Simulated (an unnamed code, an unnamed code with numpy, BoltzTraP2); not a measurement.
# Carriers in VCl2O, part 3 of 3

Wanted: the gap, valleys, effective masses and constant-relaxation-time transport of VCl2O.

unnamed code; DFT LDA+U, scalar-relativistic, plane waves, PAW.

So far, hole density-of-states mass at 300 K (m_e): step 10 (transport from the interpolated bands) 2.95.

### 11. BoltzTraP2 (continued)

Resolved: 1.6 or more steps of the interpolation mesh to the thermal or Fermi wavevector, and some 400 points in the thermal shell; interpolated between the rows of .condtens and .halltens to the stated doping. Transport, by row, the first 40 of 48 rows:

```tsv
T (K)	doping (cm^-3, + holes)	mu - E_VBM (eV)	S x (uV/K)	S y (uV/K)	S z (uV/K)	sigma/tau x (1/(Ω m s))	sigma/tau y (1/(Ω m s))	sigma/tau z (1/(Ω m s))	kappa_e/tau x (W/(m K s))	kappa_e/tau y (W/(m K s))	kappa_e/tau z (W/(m K s))	R_H xyz, B along z (cm³/C)	resolved by the mesh
200	-1.00e21	1.814	-32.2	-13.5	-39.4	1.15e19	1.96e17	5.20e19	5.18e13	8.92e11	2.39e14	-0.00453	yes
200	-3.00e20	1.718	-62.3	-100.9	-71.5	4.56e18	7.74e16	1.70e19	2.12e13	3.08e11	8.29e13	-0.00621	yes
200	-1.00e20	1.662	-119.1	-153.5	-127.1	1.73e18	1.86e16	5.93e18	6.53e12	9.62e10	2.36e13	-9.23e-4	no
200	-3.00e19	1.628	-214.2	-231.1	-222.7	5.46e17	5.55e15	1.80e18	1.78e12	2.61e10	6.22e12	-0.0334	no
200	-1.00e19	1.606	-306.9	-317.5	-315.7	1.85e17	1.90e15	6.03e17	5.74e11	8.48e9	1.99e12	-0.145	no
200	-1.00e18	1.564	-504.4	-512	-513.4	1.87e16	1.93e14	6.04e16	5.65e10	8.37e8	1.95e11	-1.69	no
200	1.00e18	0.0662	610.1	564.7	517.9	2.43e16	8.43e15	6.42e15	1.53e11	3.68e10	1.79e10	6.17	yes
200	1.00e19	0.0257	415.8	369.6	321.7	2.42e17	8.33e16	6.24e16	1.52e12	3.66e11	1.77e11	0.617	yes
200	3.00e19	0.0049	329.9	282.1	232	7.25e17	2.43e17	1.76e17	4.52e12	1.08e12	5.18e11	0.205	yes
200	1.00e20	-0.0207	251.1	199.2	144	2.39e18	7.46e17	4.77e17	1.42e13	3.32e12	1.58e12	0.0613	yes
200	3.00e20	-0.0482	196.4	142.6	86.2	7.06e18	1.87e18	9.28e17	3.54e13	8.09e12	3.83e12	0.0199	yes
200	1.00e21	-0.0837	131.2	92.4	64.9	2.28e19	4.46e18	1.49e18	8.72e13	1.78e13	8.70e12	0.00566	yes
400	-1.00e21	1.81	-50	-39.4	-73.8	1.08e19	1.83e17	5.10e19	7.59e13	1.42e12	4.36e14	-0.00398	yes
400	-3.00e20	1.704	-117.7	-136.4	-135.9	4.21e18	7.14e16	1.66e19	3.18e13	4.31e11	1.43e14	-0.00809	yes
400	-1.00e20	1.641	-193.3	-228.2	-209.7	1.55e18	2.19e16	5.71e18	1.08e13	1.49e11	4.63e13	-0.0148	yes
400	-3.00e19	1.59	-291.2	-327.1	-306.7	4.84e17	6.35e15	1.73e18	3.18e12	4.53e10	1.33e13	-0.0448	yes
400	-1.00e19	1.55	-384.3	-419.9	-399.7	1.63e17	2.10e15	5.80e17	1.05e12	1.51e10	4.38e12	-0.135	yes
400	-1.00e18	1.469	-582.1	-617.4	-597.4	1.64e16	2.09e14	5.81e16	1.05e11	1.52e9	4.35e11	-1.36	yes
400	1.00e18	0.1921	758.6	712.2	683.5	2.20e16	4.97e15	2.59e15	1.52e11	3.60e10	2.61e10	5.88	yes
400	1.00e19	0.1125	560.7	514.6	486.5	2.20e17	4.95e16	2.56e16	1.52e12	3.61e11	2.63e11	0.588	yes
400	3.00e19	0.0742	466.9	421.3	394.4	6.59e17	1.47e17	7.55e16	4.52e12	1.07e12	7.85e11	0.196	yes
400	1.00e20	0.0312	365.8	322.2	299.1	2.19e18	4.76e17	2.36e17	1.46e13	3.47e12	2.56e12	0.0582	yes
400	3.00e20	-0.0106	276.7	238.2	226	6.48e18	1.33e18	6.14e17	4.10e13	9.68e12	7.20e12	0.019	yes
400	1.00e21	-0.0633	181.5	156.8	178	2.09e19	3.75e18	1.56e18	1.22e14	2.79e13	2.01e13	0.00537	yes
600	-1.00e21	1.8	-64.7	-68.7	-103.6	9.63e18	1.67e17	4.95e19	8.34e13	1.82e12	6.00e14	-0.00343	yes
600	-3.00e20	1.683	-152.6	-164.7	-181.2	3.76e18	6.34e16	1.60e19	3.29e13	5.23e11	1.88e14	-0.00911	yes
600	-1.00e20	1.607	-238.2	-259.5	-264.3	1.36e18	2.13e16	5.47e18	1.17e13	1.73e11	6.29e13	-0.0219	yes
600	-3.00e19	1.538	-338.6	-362.8	-363.8	4.22e17	6.34e15	1.66e18	3.56e12	5.22e10	1.88e13	-0.0672	yes
600	-1.00e19	1.479	-432.3	-457.2	-457.3	1.42e17	2.11e15	5.54e17	1.19e12	1.74e10	6.24e12	-0.197	yes
600	-1.00e18	1.359	-630.3	-655.5	-655.1	1.43e16	2.11e14	5.55e16	1.19e11	1.74e9	6.21e11	-1.96	yes
600	1.00e18	0.3359	800.9	784.6	807.5	1.98e16	3.85e15	1.98e15	1.46e11	4.23e10	3.57e10	5.41	yes
600	1.00e19	0.2167	602.6	586.5	610	1.98e17	3.84e16	1.97e16	1.47e12	4.25e11	3.60e11	0.54	yes
600	3.00e19	0.1596	508.1	492.4	516.5	5.94e17	1.15e17	5.89e16	4.39e12	1.27e12	1.08e12	0.18	yes
600	1.00e20	0.0963	404.8	390.3	416.8	1.97e18	3.78e17	1.93e17	1.45e13	4.21e12	3.53e12	0.0536	yes
600	3.00e20	0.0366	311.1	300	332.6	5.87e18	1.10e18	5.57e17	4.28e13	1.24e13	1.02e13	0.0175	yes
600	1.00e21	-0.0354	209.1	208.1	255.7	1.89e19	3.37e18	1.73e18	1.38e14	3.96e13	3.04e13	0.00494	yes
800	-1.00e21	1.786	-79.4	-96.8	-129.6	8.49e18	1.53e17	4.77e19	8.26e13	2.20e12	7.38e14	-0.00306	yes
800	-3.00e20	1.655	-175.7	-190.7	-215.2	3.29e18	5.62e16	1.53e19	3.07e13	6.27e11	2.27e14	-0.00949	yes
800	-1.00e20	1.563	-266.1	-284.6	-302.8	1.18e18	1.94e16	5.23e18	1.09e13	2.05e11	7.61e13	-0.0253	yes
800	-3.00e19	1.474	-368.2	-388.2	-403.9	3.65e17	5.86e15	1.58e18	3.35e12	6.12e10	2.29e13	-0.0803	yes
```

Where its mesh resolves the carriers it lies within 1 µV/K of the own sums, in the mean over directions.

### 12. Transport again, with the gap or the interpolation changed

Another number of star functions tests whether the interpolation has settled.

This step: DFT LDA+U, scalar-relativistic, plane waves, PAW (unnamed code with numpy post-processing).

Mean of the diagonal. The Seebeck coefficient by n-type doping:

```tsv
n-type doping (cm^-3)	300 K (μV/K)	600 K (μV/K)	900 K (μV/K)
1.0e17	-761	-845	-559
1.0e18	-562	-647	-687
3.0e18	-468	-552	-597
1.0e19	-365	-449	-494
3.0e19	-273	-355	-400
1.0e20	-178	-254	-297
3.0e20	-106	-166	-206
1.0e21	-41.8	-79.1	-113
```

Mean of the diagonal. Seebeck coefficient against p-type doping:

```tsv
p-type doping (cm^-3)	300 K (μV/K)	600 K (μV/K)	900 K (μV/K)
1.0e17	856	997	676
1.0e18	657	798	856
3.0e18	563	704	768
1.0e19	460	600	665
3.0e19	369	506	571
1.0e20	274	404	468
3.0e20	200	315	374
1.0e21	137	224	275
```

Settings: bands on 12×12×12 points, 697 star functions (2 a point), sums on 55×77×60; no shift of the gap.

For p-type 1e18 cm⁻³ at 900 K the Seebeck coefficient goes from 856 to 856 µV/K.

### 13. What came out

| Property | Result |
| --- | --- |
| gap | 1.630 eV, indirect |
| valence-band maximum | k = (-0.64, 0.64, -0.36) |
| conduction-band minimum | k = (0.24, -0.24, -0.24) |
| electron masses (mₑ) | 0.44, 1.36, 29.4 |
| electron valleys | 2 |
| hole masses (mₑ) | 1.01, 2.34, 2.55 |
| hole valleys | 2 |
| Seebeck coefficient at 300 K, n-type 1e19 cm⁻³ (x, y, z) | -351, -383, -362 µV/K |
| Seebeck coefficient at 300 K, p-type 1e19 cm⁻³ (x, y, z) | 515, 458, 408 µV/K |

What this shows: VCl2O has an indirect gap of 1.63 eV at this level, from k = (-0.64, 0.64, -0.36) to k = (0.24, -0.24, -0.24), with conductivity masses of 0.99 mₑ (from the curvature) for electrons and 1.7 mₑ for holes. The conduction valley is strongly anisotropic: its heaviest mass is 67 times its lightest. A second conduction valley lies only 0.085 eV higher and fills at high doping or temperature. At 1e20 cm⁻³ and 300 K the power factor over τ is larger for holes, by a factor of 1.4; equal relaxation times are assumed, which favours heavy bands. BoltzTraP2 and the finer own interpolation differ by 0 µV/K in the median over 12 shared points, 0 at most. Between 1e17 and 1e18 cm⁻³ the Seebeck coefficient of holes falls by 198 µV/K, the (k/e) ln 10 = 198 µV/K a decade of a non-degenerate gas. At 300 K and 1e18 cm⁻³ the holes give a Lorenz number of 2.22e-8 V²/K², against 1.86e-8 for one parabolic band: non-parabolic or further bands raise it, and so does an edge that the interpolation resolves poorly, so the value is rough. Semilocal functionals usually give gaps that are too small, and light masses that are too light along with them. The magnetic state is the one reached from the typed moments and may not be the lowest. The cell carries a net moment that comes from the starting order; the ground state may order otherwise, with other bands. A valley off the symmetry points is so flat that its masses mean little at room temperature. Principal masses come from a fit over all directions and scatter against single directions by up to about 15 % where the bands are not parabolic. Heavy hole masses rest on level differences of a few meV, which the changing plane-wave count disturbs at this cutoff; they can be off by a quarter. With a net moment the two band edges can belong to opposite spins, so this gap need not be an optical one.

Measured cost of this study's runs, whether or not they are used above (VCl2O, 4 atoms), all on 2 threads of Intel Xeon 6975P-C (Granite Rapids), shared host:

| program | run | level | k-mesh | cutoff | dense mesh | runs | wall time |
| --- | --- | --- | --- | --- | --- | --- | --- |
| unnamed code | SCF | LDA+U, spin-polarised | 8×8×8 | 420 eV | – | 2 | 14 to 15 s each |
| unnamed code | cell relaxation | LDA+U, spin-polarised | 8×8×8 | 420 eV | – | 1 | 2.1 min |
| unnamed code | cell relaxation | LDA+U, spin-polarised | 12×12×12 | 420 eV | – | 2 | 2.9 to 3.5 min each |
| unnamed code | SCF, dense-mesh levels and bands, from a saved state | LDA+U, spin-polarised | 12×12×12 | 420 eV | 12×12×12 | 1 | 39 s |
| unnamed code | SCF and states at listed k-points, from a saved state | LDA+U, spin-polarised | 12×12×12 | 420 eV | – | 3 | 20 to 30 s each |
| BoltzTraP2 | BoltzTraP2 interpolation and integration | LDA+U, spin-polarised | – | – | 12×12×12 | 1 | 5.6 s |
| unnamed code | relaxation of atoms and states at listed k-points | LDA+U, spin-polarised | 8×8×8 | 420 eV | – | 8 | 42 to 77 s each |
| unnamed code | relaxation of atoms | LDA+U, spin-polarised | 8×8×8 | 420 eV | – | 1 | 70 s |
| unnamed code | SCF | LDA+U, spin-orbit | 8×8×8 | 420 eV | – | 1 | 52 s |
| unnamed code | SCF | BLYP+U, spin-polarised | 12×12×12 | 420 eV | – | 2 | 42 to 45 s each |
| unnamed code | SCF, dense-mesh levels and bands, from a saved state | BLYP+U, spin-polarised | 12×12×12 | 420 eV | 12×12×12 | 1 | 40 s |
| unnamed code | SCF and states at listed k-points, from a saved state | BLYP+U, spin-polarised | 12×12×12 | 420 eV | – | 3 | 21 to 28 s each |
| BoltzTraP2 | BoltzTraP2 interpolation and integration | BLYP+U, spin-polarised | – | – | 12×12×12 | 1 | 3.8 s |

[Launcher and loader lines and one remark on files are left out of these logs.]

[Logs are printed without paths, hosts, clocks, repeated set-up lines and the standing remarks that a program may print on its own settings, such as how far it seeks lower states.]

[Hosts, paths, dates, database ids (printed as entryN), source tags and the programs' standing remarks are cut or masked in the printed files.]
